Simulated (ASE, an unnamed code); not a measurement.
# InAgP2S6(010) slab (80 atoms): cost and accuracy of settings, part 3 of 4

Aim: see how far forces and energy of InAgP2S6(010) slab (80 atoms) move when the settings change, and what each change costs. A setting counts as converged where the r.m.s. difference of forces stays under 1 % of the r.m.s. force.

unnamed code; Kohn-Sham DFT, PBE, PAW (set soft_2), plane waves.

The cell: 8 In, 8 Ag, 16 P and 48 S. Only the Γ point is sampled in the main run, in a cell whose shortest periodic width is 12 Å.

So far. Step 5 (Cutoff 200 eV): Forces differ from the reference by 103 meV/Å r.m.s., 13 % of their size, far over a tolerance of 1 %; the energy by +2138 meV/atom. The setting is coarser than the default on purpose. Step 6 (Spin polarised): Forces differ from the reference by 37 meV/Å r.m.s., 4.6 % of their size; the energy by -3.4 meV/atom. It took 2.8 min and 65 cycles; the reference's time can't be set against it, since the two runs asked for unlike analyses.

## (7) Isolated slab (cell lengthened by the program)

Periodic images along the normal couple through the vacuum; this run cuts them off.

The input, input.yaml:

```yaml
crystal:
  lattice:
    - [12.364, 0.0, 0.0]
    - [0.0, 12.957, 0.0]
    - [0.0, 0.0, 23.17475]
  atoms:
    [... the 80 atom lines of step 2 ...]
  periodic: [true, true, false]
kpoints:
  mp_grid: { grid: [1, 1, 1] }
hamiltonian:
  xc: pbe
scf:
  occupations: { method: fermi_dirac, width: 0.025 }
output:
  forces: true
  populations: true
  dos:
    method: { smearing: { sigma: 0.15 } }
    de: 0.1
    projected: { site_lists: { Ag: [Ag], In: [In], P: [P], S: [S] } }
  eigenvalues: true
  write_density: true
  write_potential: true
  volumetric_format: npy
```

On the command line:

```sh
$ dft run input.yaml --threads 8 --pin off --max-ram 15872MiB --backend cpu --events-out ev --progress --plain --runs-dir out
```

Numbers of over 12 decimals in the logs are rounded to 6 here.

Output:

```text
Warning: crystal.periodic: the lattice vector that does not repeat stood 0.000° off the slab's normal, 23.175 Å along it as the deck builds it. The run solves the slab on a vector along the normal, 42.217 Å long, with every atom where it was (on the deck's vector they left 13.97 Å outside them, and the widest stretch free of ions among them is 1.59 Å). [...]
crystal.periodic: the lattice vector that does not repeat stood 0.000° off the slab's normal, 23.175 Å along it as the deck builds it. The run solves the slab on a vector along the normal, 42.217 Å long, with every atom where it was (on the deck's vector they left 13.97 Å outside them, [...]
[...]
Crystal: 80 atoms, lattice volume = 6763.248 Å³
Basis set: ecut = 420 eV, 132211 PW (Γ), exchange–correlation on 180×180×576 points (8 copies of the dense FFT grid, shifted against one another)
Bands: 392, of which v1, the nominal top of the filled ones, is band 312 counted from 1 (311 counted from 0)
Symmetry: 1 space group operations
[...]
k-points: 1
[...]
SCF iter   1: F=—  HF=-160903.630299 eV  |F-HF|=—  |Δ(HF+E_count)|=         —  Δρ=3.43e-3  dr2=4.23e0  ethr=1.77e-3  ⟨swp⟩=10.0  Hψ=2369  notcnv=0  defer=64
[...]
SCF iter  22: F=—  HF=-160903.357007 eV  |F-HF|=—  |Δ(HF+E_count)|=   4.96e-8  Δρ=1.15e-6  dr2=3.30e-7  ethr=7.54e-11  ⟨swp⟩=2.0  Hψ=519  notcnv=0  defer=68
SCF iter  23: F=-160903.357007 eV  HF=-160903.357007 eV  |F-HF|=2.45e-7  |Δ(HF+E_count)|=   1.00e-7  Δρ=7.67e-7  dr2=8.20e-8  ethr=1.60e-11  ⟨swp⟩=30.0  Hψ=4702  notcnv=0
SCF 1 converged in 23 iterations: F = -160903.357007 eV  dr2 = 8.20e-8
[...]
SCF converged after 23 iterations
Free energy (F): -160903.357007 eV
[...]
Internal energy: -160903.188082 eV  (E = F + TS)
E sigma→0 (E₀):  -160903.272545 eV
Entropy (-TS):   -0.168926 eV (-2.112 meV/atom)
Fermi energy:    -5.492739 eV
[...]
Σ components = -160903.357007   (vs F -160903.357007, Δ=0.00e0)
--- Forces (eV/Å), atoms counted from 1 ---
  atom   1  In     0.15604687    -0.00247167     0.30295758
  atom   2  In     0.42539343     0.29181859     0.56853068
  atom   3  Ag     0.03950326    -0.15173288    -0.96765548
  atom   4  Ag     0.24880164    -0.08034597     0.14708510
[...]
atom  80  S     -0.30105643     0.19321989    -0.30781194
  max |Σ_I F_I| component: 9.05e-6 eV/Å
--- Band table (eV) ---
[...]
° read free of the cell's end (the report's vacuum.weakly_bound_levels)
--- Löwdin populations: 80 sites ---
  site symbol       q [e]
     0     In     12.5246
     1     In     12.5422
     2     Ag     18.3264
[...]
79      S      6.3065
  spilling = 0.010332 (of n_electrons = 624.000000)
```

Run time: 74 s. Hardware: 8 threads of Arm Neoverse V2, shared host; peak memory 7.7 GiB.

The program notes that it set the height of the cell itself.

Forces differ from the reference by 3.3 meV/Å r.m.s., 0.41 % of their size; the energy by +0.13 meV/atom. It took 74 s and 23 cycles; the reference's time can't be set against it, since the two runs asked for unlike analyses.

The run gave:

| Property | Result |
| --- | --- |
| free energy | -160903.3570 eV |
| free energy per atom | -2011.2920 eV/atom |
| SCF cycles | 23 |
| r.m.s. force component | 0.8129 eV/Å |
| longest force | 3.821 eV/Å |
| Fermi energy | -5.493 eV |
| levels partly filled by over 2 per cent | 6 |
| potential 4.5 Å over the upper face | 5.766 eV |
| potential 4.5 Å under the lower face | 5.22 eV |
| spilling of the projection | 0.01033 |

Length of the force by element and coordination:

```
element  coordination  atoms  mean length of the force (eV/Å)  spread  least   most
     Ag           all      8                            0.527   0.268  0.119  0.980
     Ag             4      2                            0.503  0.0718  0.432  0.575
     Ag             6      6                            0.534   0.306  0.119  0.980
     In           all      8                            0.577   0.169  0.341  0.835
     In             4      4                            0.485   0.170  0.341  0.768
     In             6      4                            0.670   0.105  0.545  0.835
      P           all     16                             2.08   0.813  0.726   3.82
      P             3      4                             1.78   0.354   1.17   1.99
      P             4     12                             2.17   0.895  0.726   3.82
      S           all     48                             1.10   0.558  0.253   2.84
      S             2     16                             1.04   0.527  0.274   1.90
      S             3     32                             1.14   0.570  0.253   2.84
```

Löwdin charges by element and coordination (they lack the spilled electrons, 0.081 e an atom on average):

| element | coordination | atoms | mean charge (e) | spread | least | most |
| --- | --- | --- | --- | --- | --- | --- |
| Ag | all | 8 | 0.627 | 0.0365 | 0.589 | 0.682 |
| Ag | 4 | 2 | 0.596 | 0.0034 | 0.592 | 0.599 |
| Ag | 6 | 6 | 0.638 | 0.0364 | 0.589 | 0.682 |
| In | all | 8 | 0.412 | 0.0582 | 0.33 | 0.492 |
| In | 4 | 4 | 0.466 | 0.0199 | 0.439 | 0.492 |
| In | 6 | 4 | 0.359 | 0.0244 | 0.33 | 0.392 |
| P | all | 16 | 0.684 | 0.137 | 0.409 | 0.802 |
| P | 3 | 4 | 0.453 | 0.0298 | 0.409 | 0.49 |
| P | 4 | 12 | 0.761 | 0.0316 | 0.691 | 0.802 |
| S | all | 48 | -0.267 | 0.061 | -0.406 | -0.194 |
| S | 2 | 16 | -0.321 | 0.068 | -0.406 | -0.232 |
| S | 3 | 32 | -0.240 | 0.0333 | -0.306 | -0.194 |

Density of states as counts of states in windows of 1 eV (from the Fermi level), total and the larger projections:

| from (eV) | to (eV) | total | S p | Ag d | P p | S s |
| --- | --- | --- | --- | --- | --- | --- |
| -14 | -13 | 22.7 | 0.6 | 0.1 | 3.4 | 12.5 |
| -13 | -12 | 35.0 | 0.6 | 0.1 | 5.9 | 25.1 |
| -12 | -11 | 6.8 | 0.1 | 0.0 | 0.8 | 5.4 |
| -11 | -10 | 9.0 | 0.4 | 0.0 | 0.5 | 6.4 |
| -10 | -9 | 11.3 | 1.3 | 0.0 | 1.9 | 4.9 |
| -9 | -8 | 8.6 | 2.4 | 0.1 | 0.5 | 3.2 |
| -8 | -7 | 11.9 | 4.0 | 0.2 | 1.3 | 3.1 |
| -7 | -6 | 13.0 | 5.8 | 0.2 | 3.9 | 0.4 |
| -6 | -5 | 36.4 | 18.7 | 1.4 | 9.9 | 3.3 |
| -5 | -4 | 37.9 | 19.5 | 4.8 | 6.9 | 2.7 |
| -4 | -3 | 77.0 | 27.9 | 39.8 | 3.5 | 1.7 |
| -3 | -2 | 74.8 | 42.1 | 22.7 | 3.3 | 1.6 |
| -2 | -1 | 58.1 | 46.7 | 4.2 | 2.4 | 0.7 |
| -1 | 0 | 49.9 | 39.7 | 4.7 | 2.2 | 0.4 |
| 0 | 1 | 14.2 | 9.4 | 1.0 | 1.1 | 0.2 |
| 1 | 2 | 9.2 | 4.1 | 0.0 | 0.5 | 0.3 |
| 2 | 3 | 27.2 | 10.2 | 0.1 | 4.9 | 1.2 |
| 3 | 4 | 47.8 | 14.7 | 0.1 | 12.7 | 2.0 |

Between -26 and -14 eV lie 105 more states.

The stored curve holds about 558 of the 624 electrons; the rest, give or take the few that broadening carries across the Fermi level, lie in deeper levels below its range.

The levels nearest the highest filled one (over half full), pooled over k-points and spins:

```
level less the highest filled one (eV)  occupation
                                -0.179        2.00
                                -0.149        2.00
                                -0.111        1.98
                               -0.0773        1.92
                               -0.0175        1.36
                                     0        1.03
                                0.0162       0.715
                                0.0254       0.557
                                0.0337       0.433
                                 0.134        0.01
                                 0.176       0.002
                                 0.402           0
```

Planar average of the electrostatic potential energy along the normal, with the Fermi level as zero, after a running mean with a triangular window 4 Å wide at its base:

| height (Å) | potential energy (eV) |
| --- | --- |
| 0.0 | 5.22 |
| 1.2 | 5.22 |
| 2.3 | 5.22 |
| 3.7 | 5.20 |
| 4.8 | 4.82 |
| 6.0 | 2.27 |
| 7.2 | -1.29 |
| 8.4 | -2.80 |
| 9.7 | -3.04 |
| 10.8 | -3.06 |
| 12.0 | -2.71 |
| 13.2 | -2.71 |
| 14.4 | -2.78 |
| 15.7 | -1.92 |
| 16.9 | 1.23 |
| 18.0 | 4.76 |
| 19.2 | 5.73 |
| 20.4 | 5.76 |
| 21.7 | 5.77 |
| 22.9 | 5.77 |
| 24.0 | 5.77 |
| 25.2 | 5.77 |
| 26.4 | 5.77 |
| 27.7 | 5.77 |
| 28.9 | 5.77 |
| 30.1 | 5.77 |
| 31.2 | 5.74 |
| 32.4 | 5.57 |
| 33.7 | 5.30 |
| 34.9 | 5.22 |
| 36.1 | 5.22 |
| 37.2 | 5.22 |
| 38.4 | 5.22 |
| 39.7 | 5.22 |
| 40.9 | 5.22 |
| 42.1 | 5.22 |

## (8) Cutoff 500 eV

A higher cutoff tests whether the basis of the reference is converged. It goes from 420 to 500 eV.

input.yaml, the sections that differ from step 7:

```yaml
crystal:
  lattice:
    - [12.364, 0.0, 0.0]
    - [0.0, 12.957, 0.0]
    - [0.0, 0.0, 23.17475]
  atoms:
    [... the 80 atom lines of step 2 ...]
output:
  forces: true
  populations: true
  dos:
    method: { smearing: { sigma: 0.1 } }
    de: 0.1
    projected: { site_lists: { Ag: [Ag], In: [In], P: [P], S: [S] } }
  eigenvalues: true
basis:
  ecutwfc: "500 eV"
# kpoints, hamiltonian, scf: as in step 7
```

Output:

```text
[...]
Crystal: 80 atoms, lattice volume = 3712.603 Å³
Basis set: ecut = 500 eV, 94359 PW (Γ), exchange–correlation on 192×192×360 points (8 copies of the dense FFT grid, shifted against one another)
Bands: 392, of which v1, the nominal top of the filled ones, is band 312 counted from 1 (311 counted from 0)
Symmetry: 1 space group operations
[...]
k-points: 1
[...]
SCF iter   1: F=—  HF=-160903.757312 eV  |F-HF|=—  |Δ(HF+E_count)|=         —  Δρ=4.92e-3  dr2=6.03e0  ethr=1.77e-3  ⟨swp⟩=8.0  Hψ=2007  notcnv=0  defer=39
[...]
SCF iter  20: F=—  HF=-160903.410531 eV  |F-HF|=—  |Δ(HF+E_count)|=   2.32e-7  Δρ=1.63e-6  dr2=2.36e-7  ethr=5.96e-11  ⟨swp⟩=2.0  Hψ=325  notcnv=0  defer=68
SCF iter  21: F=-160903.410531 eV  HF=-160903.410531 eV  |F-HF|=3.58e-8  |Δ(HF+E_count)|=   7.71e-8  Δρ=8.69e-7  dr2=8.72e-8  ethr=1.60e-11  ⟨swp⟩=16.0  Hψ=2317  notcnv=0
SCF 1 converged in 21 iterations: F = -160903.410531 eV  dr2 = 8.72e-8
[...]
SCF converged after 21 iterations
Free energy (F): -160903.410531 eV
[...]
Internal energy: -160903.241326 eV  (E = F + TS)
E sigma→0 (E₀):  -160903.325929 eV
Entropy (-TS):   -0.169205 eV (-2.115 meV/atom)
Fermi energy:    0.009532 eV
[...]
Σ components = -160903.410531   (vs F -160903.410531, Δ=0.00e0)
--- Forces (eV/Å), atoms counted from 1 ---
  atom   1  In     0.15575127    -0.00232115     0.29363926
  atom   2  In     0.42546379     0.29217071     0.57744721
  atom   3  Ag     0.03989083    -0.15191740    -0.96824269
  atom   4  Ag     0.24858665    -0.08048070     0.14747278
[...]
atom  80  S     -0.30034070     0.19289722    -0.30532483
  max |Σ_I F_I| component: 2.05e-5 eV/Å
--- Band table (eV) ---
[...]
--- Löwdin populations: 80 sites ---
  site symbol       q [e]
     0     In     12.5209
     1     In     12.5354
     2     Ag     18.3262
[...]
79      S      6.3067
  spilling = 0.010332 (of n_electrons = 624.000000)
```

Run time: 47 s. Hardware: 8 threads; peak memory 5.6 GiB; 6.1 min of CPU time.

Forces differ from the reference by 0.26 meV/Å r.m.s., 0.032 % of their size, well within a tolerance of 1 %; the energy by -0.54 meV/atom.

## (9) Changed: hamiltonian.xc = "revpbe"

This functional strengthens the gradient correction of exchange, which tends to weaken binding against PBE. Changed here: hamiltonian.xc = "revpbe".

This step: Kohn-Sham DFT, revPBE, PAW (set soft_2), plane waves (unnamed code).

input.yaml, the sections that differ from step 8:

```yaml
hamiltonian:
  xc: revpbe
output:
  forces: true
  populations: true
  dos:
    method: { smearing: { sigma: 0.15 } }
    de: 0.1
    projected: { site_lists: { Ag: [Ag], In: [In], P: [P], S: [S] } }
  eigenvalues: true
# crystal, kpoints, scf: as in step 8
# basis: removed
```

Output:

```text
[...]
Crystal: 80 atoms, lattice volume = 3712.603 Å³
Basis set: ecut = 420 eV, 72567 PW (Γ), exchange–correlation on 180×180×320 points (8 copies of the dense FFT grid, shifted against one another)
Bands: 392, of which v1, the nominal top of the filled ones, is band 312 counted from 1 (311 counted from 0)
Symmetry: 1 space group operations
[...]
k-points: 1
[...]
SCF iter   1: F=—  HF=-161155.630498 eV  |F-HF|=—  |Δ(HF+E_count)|=         —  Δρ=5.05e-3  dr2=5.45e0  ethr=1.77e-3  ⟨swp⟩=8.0  Hψ=1998  notcnv=0  defer=66
[...]
SCF iter  20: F=—  HF=-161155.250717 eV  |F-HF|=—  |Δ(HF+E_count)|=   6.06e-7  Δρ=1.56e-6  dr2=1.96e-7  ethr=7.60e-11  ⟨swp⟩=2.0  Hψ=523  notcnv=0  defer=68
SCF iter  21: F=-161155.250718 eV  HF=-161155.250718 eV  |F-HF|=2.11e-8  |Δ(HF+E_count)|=   3.91e-7  Δρ=8.95e-7  dr2=9.81e-8  ethr=1.60e-11  ⟨swp⟩=16.0  Hψ=2392  notcnv=0
SCF 1 converged in 21 iterations: F = -161155.250718 eV  dr2 = 9.81e-8
[...]
SCF converged after 21 iterations
Free energy (F): -161155.250718 eV
[...]
Internal energy: -161155.082110 eV  (E = F + TS)
E sigma→0 (E₀):  -161155.166414 eV
Entropy (-TS):   -0.168608 eV (-2.108 meV/atom)
Fermi energy:    0.102055 eV
[...]
Σ components = -161155.250718   (vs F -161155.250718, Δ=0.00e0)
--- Forces (eV/Å), atoms counted from 1 ---
  atom   1  In     0.16301280     0.00109946     0.18715025
  atom   2  In     0.43570504     0.29745473     0.48499754
  atom   3  Ag     0.03750784    -0.15641925    -0.98687594
  atom   4  Ag     0.25671726    -0.08110084     0.15664149
[...]
atom  80  S     -0.29920007     0.23482531    -0.30019214
  max |Σ_I F_I| component: 5.59e-5 eV/Å
--- Band table (eV) ---
[...]
--- Löwdin populations: 80 sites ---
  site symbol       q [e]
     0     In     12.5009
     1     In     12.5127
     2     Ag     18.3195
[...]
79      S      6.3143
  spilling = 0.010299 (of n_electrons = 624.000000)
```

Wall time 38 s (8 threads); peak memory 4.4 GiB; 4.8 min of CPU time.

Forces differ from the reference by 44 meV/Å r.m.s., 5.4 % of their size.

## (10) Cost against change

Each row is set against the plane-wave reference (Kohn-Sham DFT, PBE, PAW (set soft_2), plane waves; r.m.s. force component 0.813 eV/Å). Energies are set beside the reference only for runs with its functional, potentials and electron count. Times are for 8 threads of Arm Neoverse V2, shared host. The reference's time includes ELF and grids, which some other runs skip.

```csv
run,"Δ force, r.m.s. (meV/Å)",share of r.m.s. force (%),Δ energy (meV/atom),cycles,time,host memory (GiB)
reference,-,-,-,22,40 s,4.5
k-mesh 2×2×1,40.4,4.97,-5.54,22,2.9 min,12
own harder PAW set (710 eV),2.00,0.247,-,25,99 s,11
cutoff 200 eV,103,12.6,2138,25,16 s,1.7
spin polarised,37.3,4.59,-3.42,65,2.8 min,7.5
isolated slab (cell lengthened by the program),3.32,0.408,0.132,23,74 s,7.7
cutoff 500 eV,0.258,0.0318,-0.537,21,47 s,5.6
hamiltonian.xc = "revpbe",44.0,5.42,-,21,38 s,4.4
```

(Part 3 of 4 ends here.)

[Logs are printed without paths, hosts, clocks, repeated set-up lines and the standing remarks that a program may print on its own settings, such as how far it seeks lower states.]

[Hosts, paths, dates, database ids (printed as entryN), source tags and the programs' standing remarks are cut or masked in the printed files.]
